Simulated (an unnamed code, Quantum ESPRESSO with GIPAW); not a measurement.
# Boron: NMR parameters from first principles, part 2 of 2

The task is to compute the NMR parameters of Boron site by site.

Quantum ESPRESSO with GIPAW; PBEsol.

So far. Step 3 (Magnetic response): In this run the largest span is that of B(1) (site symmetry m), with principal values 58.7, 79.2 and 94.8 ppm.

### Step 4. Field gradients

Level of this step: DFT, PBEsol, plane-wave PAW, default files, scalar-relativistic, field gradients (unnamed code).

11B has a quadrupole moment, which couples to the field gradient and broadens the lines. The gradient is a property of the ground-state density and needs no response; it is taken from a second code that counts the whole PAW charge. C_Q = eQV_zz/h, with Q = 0.04059 barn for 11B.

This step: DFT, PBEsol, plane-wave PAW, default files (PAW set soft_2), scalar-relativistic, field gradients (unnamed code), on the same atoms.

Input file input.yaml:

```yaml
crystal:
  lattice:
    - [2.45895, 1.4196754444, 4.1935]
    - [-2.45895, 1.4196754444, 4.1935]
    - [0.0, -2.8393508888, 4.1935]
  atoms:
    - { symbol: B, position: [0.7792907214, 0.7792907214, 0.3689088723] }
    - { symbol: B, position: [0.3689088723, 0.7792907214, 0.7792907214] }
    - { symbol: B, position: [0.7792907214, 0.3689088723, 0.7792907214] }
    - { symbol: B, position: [0.6310911277, 0.2207092786, 0.2207092786] }
    - { symbol: B, position: [0.2207092786, 0.2207092786, 0.6310911277] }
    - { symbol: B, position: [0.2207092786, 0.6310911277, 0.2207092786] }
    - { symbol: B, position: [0.9898148141, 0.9898148141, 0.3455724195] }
    - { symbol: B, position: [0.3455724195, 0.9898148141, 0.9898148141] }
    - { symbol: B, position: [0.9898148141, 0.3455724195, 0.9898148141] }
    - { symbol: B, position: [0.6544275805, 0.0101851859, 0.0101851859] }
    - { symbol: B, position: [0.0101851859, 0.0101851859, 0.6544275805] }
    - { symbol: B, position: [0.0101851859, 0.6544275805, 0.0101851859] }
kpoints:
  mp_grid: { grid: [5, 5, 5] }
scf:
  occupations: { method: fixed }
hamiltonian:
  xc: pbesol
output:
  forces: false
  stress: false
  efg: { quadrupole_moments_barn: { B: 0.04059 } }
```

Started as:

```console
> dft run input.yaml --threads 4 --pin off --max-ram 8192MiB --backend cpu --events-out ev --progress --plain --runs-dir out
```

What it wrote:

```text
[... set-up, SCF cycles and energies left out ...]
--- PAW observables at the nuclei: V_zz in 10²¹ V/m², potentials from the cell's mean, atoms counted from 1 ---
  atom   1  B  V_zz =    +0.815164   η = 0.4356   by run symmetry: allowed   C_q = +0.8001 MHz
  atom   2  B  V_zz =    +0.815164   η = 0.4356   by run symmetry: allowed   C_q = +0.8001 MHz
  atom   3  B  V_zz =    +0.815164   η = 0.4356   by run symmetry: allowed   C_q = +0.8001 MHz
  atom   4  B  V_zz =    +0.815164   η = 0.4356   by run symmetry: allowed   C_q = +0.8001 MHz
  atom   5  B  V_zz =    +0.815164   η = 0.4356   by run symmetry: allowed   C_q = +0.8001 MHz
  atom   6  B  V_zz =    +0.815164   η = 0.4356   by run symmetry: allowed   C_q = +0.8001 MHz
  atom   7  B  V_zz =    -1.423156   η = 0.2095   by run symmetry: allowed   C_q = -1.3968 MHz
  atom   8  B  V_zz =    -1.423156   η = 0.2095   by run symmetry: allowed   C_q = -1.3968 MHz
  atom   9  B  V_zz =    -1.423156   η = 0.2095   by run symmetry: allowed   C_q = -1.3968 MHz
  atom  10  B  V_zz =    -1.423156   η = 0.2095   by run symmetry: allowed   C_q = -1.3968 MHz
  atom  11  B  V_zz =    -1.423156   η = 0.2095   by run symmetry: allowed   C_q = -1.3968 MHz
  atom  12  B  V_zz =    -1.423156   η = 0.2095   by run symmetry: allowed   C_q = -1.3968 MHz
[the lines on potentials at the nuclei are left out]
```

It took 2 s on 4 threads of Arm Neoverse V2, shared host; peak memory 0.36 GiB; 2.7 s of CPU time.

The same from gipaw.x, job efg, which warns that it leaves out the neighbours' augmentation charge. V_zz in 10²¹ V/m²:

```csv
site,unnamed code,gipaw.x,"η_Q, first","η_Q, second"
B(1),0.815,0.835,0.44,0.41
B(2),-1.423,-1.593,0.21,0.20
```

Among gradients over 0.05 the ratio is farthest from one on B(2), by 12 %; the first column is used below.

Among nuclei of half-integer spin the second-order effect is largest for 11B on B(2) (spin 3/2, C_Q -1.40 MHz): at 9.4 T it moves the centre of gravity of the MAS line by -3.0 ppm from δ_iso, and by a quarter of that at twice the field, by δ_Q = −(3/40)(C_Q/ν0)²(1 + η²/3)[I(I+1) − 3/4]/[I²(2I−1)²] × 10⁶ ppm with ν0 = 128.4 MHz.

### Step 5. Sites, surroundings and shifts

A shielding is counted from the bare nucleus and a shift from a reference compound, with the opposite sign. A fitted line does better than one reference, as its slope takes up part of the functional's error.

Shifts follow from reference lines fitted to measured solids with this functional and these files. 11B: δ = (95.3 − σ) / 1.024, zero at BF3.Et2O, fitted to 5 measured values, from BN, Ca(BH4)2, CaSi2B2O8 and LiBH4, with a scatter of 1.9 ppm r.m.s., with σ taken with the shape term of a sphere (12.7 ppm here). Kinds of site that fitted badly were split off after the misses were seen, so the scatter is that of the points kept.

Covalently bonded atoms count as neighbours within 1.18 times the sum of their radii. Otherwise a cation's neighbours lie within 1.2 times its shortest bond (1.3 for large cations, each anion's radius taken off where they differ), and an anion's are the cations that count it.

```csv
site,atom no.,atoms in cell,surroundings,bonds (Å),δ_iso (ppm),C_Q (MHz),η_Q
B(1),1,6,7 B neighbours,1.78 to 2.02,4.9,0.80,0.44
B(2),7,6,6 B neighbours,1.68 to 1.80,2.2,-1.40,0.21
```

By surroundings the B shifts are 6-coordinate: 2.2; 7-coordinate: 4.9 ppm.

Simulated spectrum: 11B fast MAS, 9.4 T (128.4 MHz), central transition to second order, lines broadened by 0.5 ppm; rigid lattice, with dipolar and J couplings and satellite transitions left out.

```csv
δ (ppm),intensity
7.19,0.00
6.73,0.00
6.27,0.01
5.81,0.01
5.39,0.02
4.93,0.19
4.47,0.77
4.11,1.00
4.04,1.00
3.58,0.93
3.12,0.46
2.70,0.17
2.24,0.05
1.78,0.07
1.32,0.29
0.89,0.43
0.68,0.47
0.43,0.42
-0.03,0.32
-0.45,0.29
-0.91,0.28
-1.37,0.30
-1.79,0.36
-2.08,0.41
-2.25,0.38
-2.71,0.21
-3.17,0.07
-3.60,0.05
-4.06,0.04
-4.52,0.04
-4.94,0.03
-5.40,0.01
-5.86,0.00
-6.29,0.00
-6.75,0.00
-7.21,0.00
-7.63,0.00
```

Most prominent maxima (ppm: height): 4.11: 1.00, 0.68: 0.47, -2.08: 0.41.

### Step 6. What the settings change

Each row names what was changed: another cell volume at fixed fractional coordinates shows the pull of bond length; non-relativistic files show the scalar-relativistic share.

Changes of σ_iso (ppm) against the run above (PBEsol, cutoffs 55 and 330 Ry, mesh 5×5×5).

```csv
run,f-sum miss,B(1),B(2)
volume × 0.960,0.053,+1.0,+0.3
non-relativistic files,0.053,-0.0,-0.1
```

The largest move is +1.0 ppm, on B(1), from volume × 0.960.

### Step 7. Summary of results

```yaml
11b_shift: 4.9, 2.2 ppm
11b_size_of_c_q: 0.80, 1.40 MHz
```

**Reading.** 11B has 2 sites, in the ratio 1:1: B(1) (7 B neighbours) at a shift of 4.9 and B(2) (6 B neighbours) at a shift of 2.2 ppm. A finer mesh and a higher cutoff were not carried through on these files. This build of gipaw.x prints that it is not audited and that its numbers are no references by themselves. It also reports spline_ps as false although the input sets it; why was not traced. The sphere term behind these shifts is unreliable in hexagonal and trigonal cells, by up to a few ppm.

[Banner, clock, file and message-heading lines were taken out of the pw.x and gipaw.x logs.]

[Logs are printed without paths, hosts, clocks, repeated set-up lines and the standing remarks that a program may print on its own settings, such as how far it seeks lower states.]

[Hosts, paths, dates, database ids (printed as entryN), source tags and the programs' standing remarks are cut or masked in the printed files.]

[Where no reference line passes its bar on scatter, no shift is given, so a measured shift of this compound may stand uncompared.]

[This study's Quantum ESPRESSO runs used a patched development version (8.0dev).]
